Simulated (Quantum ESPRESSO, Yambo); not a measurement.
# Converging GW for AgRhO2 (R-3m) in Yambo, part 2 of 2

Wanted: a converged G0W0 gap of AgRhO2 (R-3m), or an estimate of the limit.

Quantum ESPRESSO 7.5 and Yambo 5.3.0; PBEsol and many-body steps on it, plane waves. Known limits of the many-body steps: not at the basis limit; no spin polarisation; d shell near the gap, gap tends to lie low; d states lean on the start; no spin-orbit coupling.

So far. Step 2 (Empty states on the mesh, 4×4×4 mesh, 183 bands): On this mesh the gap is 0.622 eV. Step 4 (43 bands, 61.2 eV): The gap on the mesh goes from 0.62 eV to 1.11 eV, a correction of +0.49 eV.

### 5. 88 bands, 115.6 eV

Level of this step: G0W0 on PBEsol, plane waves, norm-conserving pseudopotentials (Yambo).

gw2.in reads:

```
HF_and_locXC
gw0
dyson
ppa
em1d
rim_cut
RandQpts= 1000000
RandGvec= 1 RL
EXXRLvcs= 80 Ry
VXCRLvcs= 320 Ry
Chimod= "HARTREE"
% BndsRnXp
 1 | 88 |
%
NGsBlkXp= 8.5 Ry
% LongDrXp
 1 | 1 | 1 |
%
% GbndRnge
 1 | 88 |
%
DysSolver= "n"
ExtendOut
PPAPntXp= 27.21138 eV
% QPkrange
 13 | 13 | 23 | 26 |
 11 | 11 | 23 | 26 |
 1 | 1 | 23 | 26 |
%
```

Run with:

```sh
> OMP_NUM_THREADS=1 mpirun -n 4 yambo -F gw2.in -J gw2 -C gw2 > gw2.log
```

The program printed:

```text
 Yambo, version 5.3.0

 [02] CORE Variables Setup
 =========================

  [... cell, symmetries and grids as in the set-up ...]

  [02.05] Energies & Occupations
  ==============================

  [X] === General ===
  [X] Electronic Temperature                        :  0.000000  0.000000 [eV K]
  [X] Bosonic    Temperature                        :  0.000000  0.000000 [eV K]
  [X] Finite Temperature mode                       : no
  [X] El. density                                   :  0.89995E+24 [cm-3]
  [X] Fermi Level                                   :  12.41153 [eV]

  [X] === Gaps and Widths ===
  [X] Conduction Band Min                           :  0.622327 [eV]
  [X] Valence Band Max                              :  0.000000 [eV]
  [X] Filled Bands                                  :  24
  [X] Empty Bands                                   :   25  183
  [X] Direct Gap                                    :  0.696431 [eV]
  [X] Direct Gap localized at k                     :  11
  [X] Indirect Gap                                  :  0.622327 [eV]
  [X] Indirect Gap between kpts                     :  13  11
  [X] Last valence band width                       :  0.940270 [eV]
  [X] 1st conduction band width                     :  1.300697 [eV]

 [03] Transferred momenta grid and indexing
 ==========================================

 IBZ Q-points                                      :  13
 BZ  Q-points                                      :   64

 K/Q-points units:
 rlu = crystal or reduced units; cc = cartesian coordinates; iku = interal k-units

 Q [ 1]         [rlu]:  0.000000  0.000000  0.000000
 Q [ 2]         [rlu]:  0.16170E-16  0.30048E-16  0.25000
 Q [ 3]         [rlu]: -0.89173E-16 -0.89173E-16 -0.50000
[...]
[Hartree-Fock] Valence Band Max                   : -0.168262 [eV]
  [Hartree-Fock] Filled Bands                       :  24
  [Hartree-Fock] Empty Bands                        :   25  183
  [Hartree-Fock] Direct Gap                         :  1.184215 [eV]
  [Hartree-Fock] Direct Gap localized at k          :   4
  [Hartree-Fock] Indirect Gap                       :  0.977691 [eV]
  [Hartree-Fock] Indirect Gap between kpts          :   5   4
  [Hartree-Fock] Last valence band width            :  4.592641 [eV]
  [Hartree-Fock] 1st conduction band width          :  4.394205 [eV]

 [08] Dyson equation: Newton solver
 ==================================

  [08.01] G0W0 (W PPA)
  ====================

  [  GW  ] Bands range     :    1   88
  [GW/PPA] G damping       :  0.100000 [eV]

  QP @ state[ 1 ] K range:  1  1
  QP @ state[ 1 ] b range:  23  26
  QP @ state[ 2 ] K range:  11  11
  QP @ state[ 2 ] b range:  23  26
  QP @ state[ 3 ] K range:  13  13
  QP @ state[ 3 ] b range:  23  26

   Sc/G bands                                       :    1   88
   Sc/G damping                                     :  0.100000 ev
   Sc bands terminator                              : no
   Sx RL components                                 :   4397

   QP @ state[ 1 ] K range                          :  1  1
   QP @ state[ 1 ] b range                          :  23  26
   QP @ state[ 2 ] K range                          :  11  11
   QP @ state[ 2 ] b range                          :  23  26
   QP @ state[ 3 ] K range                          :  13  13
   QP @ state[ 3 ] b range                          :  23  26
   GF energies kind                                 : Perdew, Burke & Ernzerhof SOL(X)+Perdew, Burke & Ernzerhof SOL(C)
   GF WF`s kind                                     : Perdew, Burke & Ernzerhof SOL(X)+Perdew, Burke & Ernzerhof SOL(C)
   Xs energies kind                                 : Perdew, Burke & Ernzerhof SOL(X)+Perdew, Burke & Ernzerhof SOL(C)
   Xs WF`s kind                                     : Perdew, Burke & Ernzerhof SOL(X)+Perdew, Burke & Ernzerhof SOL(C)

 [11] Game Over & Game summary
```

This step gave:

| Item | Value |
| --- | --- |
| G0W0 gap on the points computed | 1.012 eV |
| starting gap on the mesh | 0.6223 eV |
| k of the valence top | -0.5, -0.5, -0.5 |
| k of the conduction bottom | 0.25, -0.5, -0.5 |
| least direct G0W0 gap on the computed points | 1.071 eV |
| Z at the valence top | 0.7605 |
| Z at the conduction bottom | 0.7792 |

Against G0W0 in Yambo (4×4×4 mesh, 43 bands, screening to 61.2 eV, Godby-Needs plasmon pole), the gap moves by −0.098 eV.

### 6. 183 bands, 176.9 eV

gw3.in, as its differences from gw2.in of step 5:

```diff
@@ -12,5 +12,5 @@
 % BndsRnXp
- 1 | 88 |
+ 1 | 183 |
 %
-NGsBlkXp= 8.5 Ry
+NGsBlkXp= 13 Ry
 % LongDrXp
@@ -19,3 +19,3 @@
 % GbndRnge
- 1 | 88 |
+ 1 | 183 |
 %
```

Run with:

```sh
> OMP_NUM_THREADS=1 mpirun -n 4 yambo -F gw3.in -J gw3 -C gw3 > gw3.log
```

The program printed:

```text
 Yambo, version 5.3.0

 [02] CORE Variables Setup
 =========================

  [... cell, symmetries and grids as in the set-up ...]

  [02.05] Energies & Occupations
  ==============================

  [X] === General ===
  [X] Electronic Temperature                        :  0.000000  0.000000 [eV K]
  [X] Bosonic    Temperature                        :  0.000000  0.000000 [eV K]
  [X] Finite Temperature mode                       : no
  [X] El. density                                   :  0.89995E+24 [cm-3]
[...]
QP @ state[ 2 ] b range                          :  23  26
   QP @ state[ 3 ] K range                          :  13  13
   QP @ state[ 3 ] b range                          :  23  26
   GF energies kind                                 : Perdew, Burke & Ernzerhof SOL(X)+Perdew, Burke & Ernzerhof SOL(C)
   GF WF`s kind                                     : Perdew, Burke & Ernzerhof SOL(X)+Perdew, Burke & Ernzerhof SOL(C)
   Xs energies kind                                 : Perdew, Burke & Ernzerhof SOL(X)+Perdew, Burke & Ernzerhof SOL(C)
   Xs WF`s kind                                     : Perdew, Burke & Ernzerhof SOL(X)+Perdew, Burke & Ernzerhof SOL(C)

 [11] Game Over & Game summary
```

Numbers from this step:

```
G0W0 gap on the points computed              : 1.056 eV
starting gap on the mesh                     : 0.6223 eV
k of the valence top                         : -0.5, -0.5, -0.5
k of the conduction bottom                   : 0.25, -0.5, -0.5
least direct G0W0 gap on the computed points : 1.119 eV
```

Against G0W0 in Yambo (4×4×4 mesh, 88 bands, screening to 115.6 eV, Godby-Needs plasmon pole), the gap moves by +0.044 eV.

### 7. The runs together

| run | mesh | bands | screening cutoff (eV) | DFT gap (eV) | gap on the mesh (eV) | direct (eV) |
| --- | --- | --- | --- | --- | --- | --- |
| 43 bands, 61.2 eV | 4×4×4 | 43 | 61.2 | 0.622 | 1.109 | 1.167 |
| 88 bands, 115.6 eV | 4×4×4 | 88 | 115.6 | 0.622 | 1.012 | 1.071 |
| 183 bands, 176.9 eV | 4×4×4 | 183 | 176.9 | 0.622 | 1.056 | 1.119 |

### 8. Summary of results

| Item | Value |
| --- | --- |
| 43 bands, 61.2 eV | 1.109 eV |
| 88 bands, 115.6 eV | 1.012 eV |
| 183 bands, 176.9 eV | 1.056 eV |
| known limits | not at the basis limit; no spin polarisation; d shell near the gap, gap tends to lie low; d states lean on the start; no spin-orbit coupling |

In words: From the first rung to the last the gap moves by −0.05 eV. The gap turns back along the series, so no limit is drawn from it. In the G0W0 runs levels were corrected at 3 k points alone, so a gap called «on the mesh» is the least over those, and an edge elsewhere would be missed. A denser mesh or path gives a starting gap of 0.43 eV: the GW mesh misses a band edge, so its gaps are not the fundamental one. The runs have no spin polarisation. For a closed low-spin shell that is the natural state; where a d or f shell is open it is a constraint, and the gap is then not the crystal's own. A d shell, filled or nearly so, lies near the gap. One-shot GW converges very slowly in bands there, not always from below, and on a semilocal start the gap tends to come out low; starts rich in exact exchange can overshoot instead. With d states at the gap, one-shot GW leans hard on its start. The many-body steps are scalar-relativistic: spin-orbit coupling is not in them.

[Paths, hosts, dates, memory and timing lines, banners, echoed tables and standing remarks are left out of the program output.]

[Logs are printed without paths, hosts, clocks, repeated set-up lines and the standing remarks that a program may print on its own settings, such as how far it seeks lower states.]

[Runs of the session that timed out or met a known fault of the program may be left out.]

[Hosts, paths, dates, database ids (printed as entryN), source tags and the programs' standing remarks are cut or masked in the printed files.]
